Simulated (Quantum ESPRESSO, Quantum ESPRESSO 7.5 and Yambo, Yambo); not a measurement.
# A GW chain in Yambo: MoSeS (2H monolayer (Janus))

Aim: the G0W0 gap of MoSeS (2H monolayer (Janus)) on PBE with spin-orbit coupling, step by step.

Calculated with Quantum ESPRESSO 7.5 and Yambo 5.3.0; PBE and many-body steps on it, plane waves.

**The experiments to reproduce.**

- Gap 1.755 eV: optical gap, A-exciton transition energy from PL; photoluminescence; 77 K; monolayer (exfoliated MoSe2 monolayer thermally sulfurized at 800 C) on SiO2/Si (“Lifetime of Excitons in Janus Monolayer MoSSe Prepared from Exfoliated MoSe2”, 2021, arxiv:2112.11211).

Most raw output is cut from this account.

**1. The structure**

The cell holds 3 atoms: 1 Mo, 1 S and 1 Se. Cell: a = 3.252 Å, b = 3.252 Å, c = 16.000 Å, α = 90.0°, β = 90.0°, γ = 120.0°. Vacuum lies along c.

The structure was relaxed with PBE. The runs that relaxed it are not among those shown.

**2. Ground state**

This step: Quantum ESPRESSO 7.5; DFT, PBE with spin-orbit coupling, plane waves, norm-conserving pseudopotentials.

The ground-state density comes first.

pw.in reads:

```
&control
  calculation = 'scf'
  prefix = 'x'
  outdir = 'o'
  pseudo_dir = 'pseudo'
/
&system
  ibrav = 0
  nat = 3
  ntyp = 3
  ecutwfc = 104.0
  nbnd = 54
  force_symmorphic = .true.
  noncolin = .true.
  lspinorb = .true.
/
&electrons
  conv_thr = 1e-10
  electron_maxstep = 80
  mixing_beta = 0.5
/
ATOMIC_SPECIES
  Mo 95.95 Mo.upf
  S 32.06 S.upf
  Se 78.971 Se.upf
CELL_PARAMETERS angstrom
  3.2520931010 -0.0000000003 0.0000000000
  -1.6260465503 2.8163952411 0.0000000000
  0.0000000000 0.0000000000 16.0000000000
ATOMIC_POSITIONS crystal
  Mo 0.3333333333 0.6666666667 0.5036921124
  S 0.6666666667 0.3333333333 0.5991880440
  Se 0.6666666667 0.3333333333 0.3971198436
K_POINTS automatic
  12 12 1 0 0 0
```

The run is started by

```console
$ OMP_NUM_THREADS=1 mpirun -n 4 pw.x -nk 4 -in pw.in > pw.out
```

Wall time 3.9 min (4 MPI ranks of Arm Neoverse V1, shared host); peak memory 2.1 GiB.

This step gave:

```
total energy               : -11418.2350 eV
gap                        : 1.472 eV
k of the valence top       : 0.3333, 0.3333, 0
k of the conduction bottom : 0.3333, 0.3333, 0
least direct gap           : 1.472 eV
```

The gap is direct, at (0.333, 0.333, 0.000).

**3. Bands along the symmetry lines**

The cheap functional maps the bands first; the places of the edges decide which points the dearer methods must see.

pw.in reads:

```
&control
  calculation = 'bands'
  prefix = 'x'
  outdir = 'o'
  pseudo_dir = 'pseudo'
/
&system
  ibrav = 0
  nat = 3
  ntyp = 3
  ecutwfc = 104.0
  nbnd = 56
  force_symmorphic = .true.
  noncolin = .true.
  lspinorb = .true.
/
&electrons
  conv_thr = 1e-9
  electron_maxstep = 80
  diago_full_acc = .true.
  diago_thr_init = 5e-6
/
ATOMIC_SPECIES
  Mo 95.95 Mo.upf
  S 32.06 S.upf
  Se 78.971 Se.upf
CELL_PARAMETERS angstrom
  3.2520931010 -0.0000000003 0.0000000000
  -1.6260465503 2.8163952411 0.0000000000
  0.0000000000 0.0000000000 16.0000000000
ATOMIC_POSITIONS crystal
  Mo 0.3333333333 0.6666666667 0.5036921124
  S 0.6666666667 0.3333333333 0.5991880440
  Se 0.6666666667 0.3333333333 0.3971198436
K_POINTS crystal
  25
  0.00000000 0.00000000 0.00000000 1
  0.06250000 0.00000000 0.00000000 1
  0.12500000 0.00000000 0.00000000 1
  0.18750000 0.00000000 0.00000000 1
  0.25000000 0.00000000 0.00000000 1
  0.31250000 0.00000000 0.00000000 1
  0.37500000 0.00000000 0.00000000 1
  0.43750000 0.00000000 0.00000000 1
  0.50000000 0.00000000 0.00000000 1
  0.47916667 0.04166667 0.00000000 1
  0.45833333 0.08333333 0.00000000 1
  0.43750000 0.12500000 0.00000000 1
  0.41666666 0.16666666 0.00000000 1
  0.39583333 0.20833333 0.00000000 1
  0.37500000 0.25000000 0.00000000 1
  0.35416666 0.29166666 0.00000000 1
  0.33333333 0.33333333 0.00000000 1
  0.29166666 0.29166666 0.00000000 1
  0.25000000 0.25000000 0.00000000 1
  0.20833333 0.20833333 0.00000000 1
  0.16666666 0.16666666 0.00000000 1
  0.12500000 0.12500000 0.00000000 1
  0.08333333 0.08333333 0.00000000 1
  0.04166667 0.04166667 0.00000000 1
  0.00000000 0.00000000 0.00000000 1
```

Run time: 83 s. Hardware: 4 MPI ranks; peak memory 1.2 GiB; 5.5 min of CPU time.

This step gave:

```yaml
gap: 1.472 eV
k_of_the_valence_top: 0.3333, 0.3333, 0
k_of_the_conduction_bottom: 0.3333, 0.3333, 0
least_direct_gap: 1.472 eV
```

The gap is 1.472 eV, as in the run before at this level.

Electronic bands along the path, in eV, zero at the top of the highest filled band:

```
  point  band 41  band 42  band 43  band 44  band 45  band 46  band 47  band 48
      Γ    -1.21    -1.21    -0.07    -0.07     2.66     2.66     2.76     2.76
halfway    -1.41    -1.41    -0.72    -0.71     1.84     1.87     2.24     2.25
      M    -0.85    -0.85    -0.68    -0.68     1.98     1.98     2.42     2.42
halfway    -1.94    -1.93    -0.39    -0.26     1.86     1.90     2.63     2.76
      K    -2.18    -2.16    -0.17     0.00     1.47     1.49     2.75     2.77
halfway    -1.29    -1.17    -0.70    -0.63     1.65     1.66     2.20     2.25
      Γ    -1.21    -1.21    -0.07    -0.07     2.66     2.66     2.76     2.76
```

**4. Empty states on the mesh, 6×6×1 mesh, 202 bands**

The sums over transitions need many empty states on a uniform mesh; this step solves for them.

pw.in reads:

```
&control
  calculation = 'nscf'
  prefix = 'x'
  outdir = 'o'
  pseudo_dir = 'pseudo'
/
&system
  ibrav = 0
  nat = 3
  ntyp = 3
  ecutwfc = 104.0
  nbnd = 202
  force_symmorphic = .true.
  noncolin = .true.
  lspinorb = .true.
/
&electrons
  conv_thr = 1e-9
  electron_maxstep = 80
  diago_full_acc = .true.
  diago_thr_init = 5e-6
/
ATOMIC_SPECIES
  Mo 95.95 Mo.upf
  S 32.06 S.upf
  Se 78.971 Se.upf
CELL_PARAMETERS angstrom
  3.2520931010 -0.0000000003 0.0000000000
  -1.6260465503 2.8163952411 0.0000000000
  0.0000000000 0.0000000000 16.0000000000
ATOMIC_POSITIONS crystal
  Mo 0.3333333333 0.6666666667 0.5036921124
  S 0.6666666667 0.3333333333 0.5991880440
  Se 0.6666666667 0.3333333333 0.3971198436
K_POINTS automatic
  6 6 1 0 0 0
```

Elapsed: 3.7 min, on 4 MPI ranks; peak memory 2.8 GiB; 15 min of CPU time.

This step gave:

```
gap                                                           : 1.472 eV
k of the valence top                                          : 0.3333, 0.3333, 0
k of the conduction bottom                                    : 0.3333, 0.3333, 0
least direct gap                                              : 1.472 eV
k points computed                                             : 7
lowest point of the top converged band, above the valence top : 35.51 eV
```

On this mesh the gap is 1.472 eV.

**5. Conversion and set-up**

This step: Yambo 5.3.0; conversion and set-up on PBE with spin-orbit coupling, plane waves, norm-conserving pseudopotentials.

The states are converted to the many-body program's format and the q mesh is built.

The run is started by

```console
$ (cd o/x.save; p2y > p2y.log; mv SAVE ../..); yambo > setup.log
```

**6. Screening and self-energy, 6×6×1 mesh, 202 bands, screening to 108.8 eV**

Now the one-shot GW correction: screening in the RPA, then the self-energy of the levels asked for.

This step: G0W0 on PBE with spin-orbit coupling, plane waves, norm-conserving pseudopotentials.

gw3.in reads:

```
HF_and_locXC
gw0
dyson
ppa
em1d
rim_cut
rim_w
RandQpts= 3000000
RandGvec= 100 RL
CUTGeo= "slab z"
RandGvecW= 9 RL
EXXRLvcs= 104 Ry
VXCRLvcs= 416 Ry
Chimod= "HARTREE"
% BndsRnXp
 1 | 202 |
%
NGsBlkXp= 8 Ry
% LongDrXp
 1 | 1 | 0 |
%
% GbndRnge
 1 | 202 |
%
DysSolver= "n"
ExtendOut
PPAPntXp= 27.21138 eV
% QPkrange
 7 | 7 | 41 | 48 |
 1 | 1 | 41 | 48 |
%
```

The run is started by

```console
$ OMP_NUM_THREADS=1 mpirun -n 4 yambo -F gw3.in -J gw3 -C gw3 > gw3.log
```

This step gave:

| Quantity | Value |
| --- | --- |
| G0W0 gap on the points computed | 2.325 eV |
| starting gap on the mesh | 1.472 eV |
| k of the valence top | 0.3333, 0.3333, 0 |
| k of the conduction bottom | 0.3333, 0.3333, 0 |
| least direct G0W0 gap on the computed points | 2.325 eV |
| Z at the valence top | 0.7378 |
| Z at the conduction bottom | 0.7317 |

The gap on the mesh goes from 1.47 eV to 2.32 eV, a correction of +0.85 eV.

Limits: finite bands, cutoff and mesh. v1 is the top filled band, c1 the lowest empty one. Levels before and after the correction, in eV, zero at the valence-band top of each column:

```
           conduction bottom  valence top
Kohn-Sham               1.47         0.00
     G0W0               2.32         0.00
```

```
                        level  energy (eV)
Kohn-Sham  (0.333 0.333 0) v4       -2.182
Kohn-Sham  (0.333 0.333 0) v3       -2.160
Kohn-Sham  (0.333 0.333 0) v2       -0.169
Kohn-Sham  (0.333 0.333 0) v1        0.000
Kohn-Sham  (0.333 0.333 0) c1        1.472
Kohn-Sham  (0.333 0.333 0) c2        1.485
Kohn-Sham  (0.333 0.333 0) c3        2.754
Kohn-Sham  (0.333 0.333 0) c4        2.767
     G0W0  (0.333 0.333 0) v4       -2.655
     G0W0  (0.333 0.333 0) v3       -2.635
     G0W0  (0.333 0.333 0) v2       -0.165
     G0W0  (0.333 0.333 0) v1        0.000
     G0W0  (0.333 0.333 0) c1        2.325
     G0W0  (0.333 0.333 0) c2        2.339
     G0W0  (0.333 0.333 0) c3        3.524
     G0W0  (0.333 0.333 0) c4        3.545
```

**7. Where the time went**

Times are wall times on the hardware named with each run, good to a factor of about two.

```
                          step     time  memory (GiB)
                  ground state  3.9 min           2.1
bands along the symmetry lines     83 s           1.2
      empty states on the mesh  3.7 min           2.8
```

**8. What came out**

- PBE gap: 1.47 eV, direct
- G0W0 gap on the mesh: 2.32 eV
- GW settings: 6×6×1 mesh, 202 bands, screening to 108.8 eV, Godby-Needs plasmon pole
- known limits: not at the basis limit

In words: G0W0 moves the gap on the mesh from 1.47 eV to 2.32 eV (+0.85 eV), with Z of 0.74 and 0.73 at the edges. Only 2 of the mesh's irreducible points were corrected, so a valley elsewhere could overtake. The dearest step here is «screening and self-energy». Against experiment, by G0W0@PBE: the direct gap of 2.32 eV lies +0.57 eV from the measured 1.755 eV (exciton, 77 K, on SiO2/Si, 2021). An exciton line or allowed optical edge lies below the quasiparticle gap by the binding energy; a forbidden edge can push the onset above it. The computed sheet is free-standing; a substrate or cover screens it further and lowers both gap and binding, while the exciton line moves little. The calculation has static nuclei and no excitons; a measured gap holds zero-point and thermal motion, which mostly lowers it. Bands and cutoff are finite, so the gap is not at the basis limit. The miss can reach some tenths of an eV and take either sign; the mesh is an error of its own. In the G0W0 run levels were corrected at 2 k points alone, so a gap called «on the mesh» is the least over those, and an edge elsewhere would be missed.

[Paths, hosts, dates, memory and timing lines, banners, echoed tables and standing remarks are left out of the program output.]

[Logs are printed without paths, hosts, clocks, repeated set-up lines and the standing remarks that a program may print on its own settings, such as how far it seeks lower states.]

[Runs of the session that timed out or met a known fault of the program may be left out.]

[Hosts, paths, dates, database ids (printed as entryN), source tags and the programs' standing remarks are cut or masked in the printed files.]
